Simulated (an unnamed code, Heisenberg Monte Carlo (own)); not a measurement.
# BaMn2As2: the spin model worked by hand

Task: from a short table of exchange couplings for BaMn2As2, derive the molecular field and what follows from it.

Program: the unnamed code. Level of theory: PBEsol; plane-wave spin-polarised DFT, collinear, PAW, exchange couplings from one run's states; PAW set soft_1. Results are calculated unless marked as measured.

**What experiment says.**

For BaMn2As2, tetragonal ThCr2Si2-type (solid-state synthesised polycrystal), “Nature of the Magnetic Order in BaMn2As2” (2009, arxiv:0907.4094) gives, by neutron powder diffraction, power-law fit of ordered moment: ordering temperature (Neel temperature) 625 ± 1 K [from a power-law fit to the ordered moment versus temperature].

In doubt: couplings from runs with rigid moments are approximate, which bears on exchange couplings and what follows from them.

**1. The structure**

The structure is tetragonal, space group I4/mmm (No. 139). The conventional cell has a = 4.264 Å, b = 4.264 Å, c = 13.381 Å, α = 90.00°, β = 90.00°, γ = 90.00°. Nearest to Ba lie 8 As at 3.54 Å. Nearest to Mn lie 4 As at 2.61 Å. As has 4 Mn at 2.61 Å and 4 Ba at 3.54 Å nearest. Farther neighbours are not listed.

**2. The couplings**

input.yaml

```yaml
crystal:
  lattice:
    - [-2.1318397545, 2.1318397545, 6.6904855244]
    - [2.1318397545, -2.1318397545, 6.6904855244]
    - [2.1318397545, 2.1318397545, -6.6904855244]
  atoms:
    - { symbol: Ba, position: [0.0, 0.0, 0.0] }
    - { symbol: Mn, position: [0.75, 0.25, 0.5], spin: 3.7 }
    - { symbol: Mn, position: [0.25, 0.75, 0.5], spin: -3.7 }
    - { symbol: As, position: [0.63807672, 0.63807672, 0.0] }
    - { symbol: As, position: [0.36192328, 0.36192328, 0.0] }
magnetization:
  spin_polarized: true
kpoints:
  mp_grid: { grid: [14, 14, 14] }
  band_path:
    path:
      - [0.0, 0.0, 0.0]
      - [0.0, 0.0, 0.5]
      - [0.25, 0.25, 0.25]
      - [0.0, 0.5, 0.0]
      - [0.0, 0.0, 0.0]
      - [0.5, 0.5, -0.5]
      - [0.2753824682, 0.7246175318, -0.2753824682]
    npoints: 11
hamiltonian:
  xc: pbesol
  pseudopotentials: { kind: paw, paw: { folder: soft_1 }, xc_functional: pbe }
scf:
  occupations: { method: fermi_dirac, width: 0.1 }
  lower_state_search: "off"
output:
  write_bands: true
  eigenstates:
    nscf_kmesh: { grid: [14, 14, 14] }
    top_band: c70
    exchange_couplings: { magnetic: [{ species: Mn }] }
checkpoint:
  read: ground.run
```

The run is started by

```
> dft run input.yaml --threads 4 --pin off --max-ram 8192MiB --backend cpu --events-out ev --progress --plain --runs-dir out
```

Numbers of over 12 decimals in the logs are rounded to 6 here.

Output:

```text
[...]
k-point 0 ↑: bands = [... 31 lower, 7.8019, 9.6156, 9.6156, 9.8678, 10.4248, 10.4870, 11.2089, 11.3760, ... 8 higher]
  k-point 1 ↑: bands = [... 31 lower, 7.8096, 9.3880, 9.3904, 9.8631, 10.5405, 10.5824, 11.2022, 11.5497, ... 8 higher]
  k-point 2 ↑: bands = [... 31 lower, 7.7999, 9.0098, 9.0258, 9.8013, 10.5779, 10.7993, 11.2065, 11.5326, ... 8 higher]
  k-point 243 ↓: bands = [... 31 lower, 8.0169, 8.5929, 9.6526, 9.6526, 10.1729, 10.2234, 11.2127, 11.5231, ... 8 higher]
[key lines of the parts left out:]
SCF converged after 3 iterations
Magnetization: -0.0000 μB (35.0000 up, 35.0000 down)
Free energy (F): -23228.998630 eV
Fermi energy:    9.981408 eV
```

Run time: 8.1 min. Hardware: 4 threads of Arm Neoverse V1, shared host; peak memory 3.4 GiB.

No rotation is typed; constrained moments failed or did not fit here, and the run fell back to rigid ones.

This run about the antiferromagnetic state, at rigid moments, gave the couplings below. The convention is E = −Σ J_ij e_i·e_j over ordered pairs of unit vectors, so every pair counts twice and J > 0 favours parallel moments. The Mn atoms that carry the moments see the same couplings, so one of them stands for all; s is +1 for neighbours whose moment is parallel in this state and −1 for opposed ones.

```csv
distance (Å),neighbours z,s,J (meV)
3.01,4,-1,-47
4.26,4,+1,-14.7
6.03,4,+1,1.1
6.69,2,-1,-3.95
6.74,8,-1,0.85
```

Shells beyond 6.74 Å are left out: from this cut on the running sum stays, over the next shells, within 2.5 % of the sum out to 11.3 Å, so closeness to the program's value is partly built in; the exercise shows the formula.

**3. The molecular field**

In mean field each spin sees h = 2 J₀ m along its own direction, with J₀ = Σ z s J (the 2 comes from counting each pair twice). For classical unit spins m = coth x − 1/x with x = h/k_BT, which is x/3 for small x, so order sets in at k_BT = 2 J₀/3.

| distance (Å) | z × s × J | term (meV) | running J₀ (meV) | 2 J₀/3k_B (K) |
| --- | --- | --- | --- | --- |
| 3.01 | 4 × (-1) × (-47) | 188 | 188 | 1454 |
| 4.26 | 4 × (+1) × (-14.7) | -58.8 | 129 | 1000 |
| 6.03 | 4 × (+1) × (1.1) | 4.4 | 134 | 1034 |
| 6.69 | 2 × (-1) × (-3.95) | 7.9 | 142 | 1095 |
| 6.74 | 8 × (-1) × (0.85) | -6.8 | 135 | 1042 |

With k_B = 0.08617 meV/K: T = 2 × 134.7 / (3 × 0.08617) = 1042 K. The program, summing all shells, gives 1054 K.

**4. A check against total energies**

The energy of a collinear order is −Σ z s J a spin, with the signs s of that order. Summed by program over every pair out to 11.3 Å, against the free energies of self-consistent runs at a smearing of 0.1 eV (meV a magnetic atom, above «antiferro +−»; q in fractions of the reciprocal vectors of the smallest cell):

| typed order | from the couplings | self-consistent | largest moment (μB) |
| --- | --- | --- | --- |
| antiferro q=(0,0,1/2) +−+− | 75.7 | 126 | 3.67 |
| antiferro q=(0,1/2,0) +−+− | 143 | 164 | 3.65 |
| ferro ++ | 376 | 348 | 3.59 |

**5. Results**

| Quantity | Value |
| --- | --- |
| J₀ from the table | 135 meV |
| mean-field temperature by hand | 1042 K |
| mean-field temperature of the program | 1054 K |

What this shows: The table gives J₀ = 135 meV and a mean-field temperature of 1042 K, 1.1 % from the program's value. Summed by distance, the neighbours at 3.01 Å support the order most, with 188 meV. The negative terms, 2 of 5, work against the order and lower J₀ by 65.6 meV together. The couplings miss the energies of the other orders by up to 40 %; leaving out the last 1 Å of pairs moves the sums by up to 1.82 meV. Fluctuations lower the estimate: 404 K by Tyablikov, 499 K by Monte Carlo (own code), smoothed heat-capacity peak and 547 K by its susceptibility peak, against 1054 K in mean field.

**Limits.** The temperatures are classical; quantum spins would order higher, so which level comes nearest to experiment can rest on a cancellation. On simple test lattices, Monte Carlo cells of this size put the heat-capacity peak about 5 % under the transition. In sibling runs with other settings (strain; 5 of 5 at rigid moments) the mean-field temperature, where this order stays the lowest by its couplings, runs from 922 to 1072 K. This exercise is set only for crystals whose listed pairs give the program's mean-field value within 4 %, so that agreement is no test of the method. Temperatures are for classical spins of fixed length. Couplings at rigid moments can miss size and sign. The cell is a computed entry of a database, at its computed volume; whether it is the phase that this substance takes at low temperature was not checked, so the results belong to this structure alone. The program's own search for lower states was off in the run that this rests on.

Computed beside measured:

| quantity | measured | mean field, by hand | Tyablikov | Monte Carlo (own code), smoothed heat-capacity peak | its susceptibility peak |
| --- | --- | --- | --- | --- | --- |
| ordering temperature (K) | 625 | 1042 (+66.7 %) | 404 (-35.4 %) | 499 (-20.2 %) | 547 (-12.5 %) |

Measured values from arxiv:0907.4094 (2009).

Verdict: For the ordering temperature, of the levels listed nearest comes its susceptibility peak (-12.5 %) and farthest mean field, by hand (+66.7 %). No cell relaxation is part of this session.

[Logs and program files are shortened in this print: banners, set-up blocks, solver, clock and traceback lines can be left out without a mark of their own.]

[Logs are printed without paths, hosts, clocks, repeated set-up lines and the standing remarks that a program may print on its own settings, such as how far it seeks lower states.]

[Hosts, paths, dates, database ids (printed as entryN), source tags and the programs' standing remarks are cut or masked in the printed files.]

[Where a cell is said to come from a database of computed structures, the database is the Materials Project.]
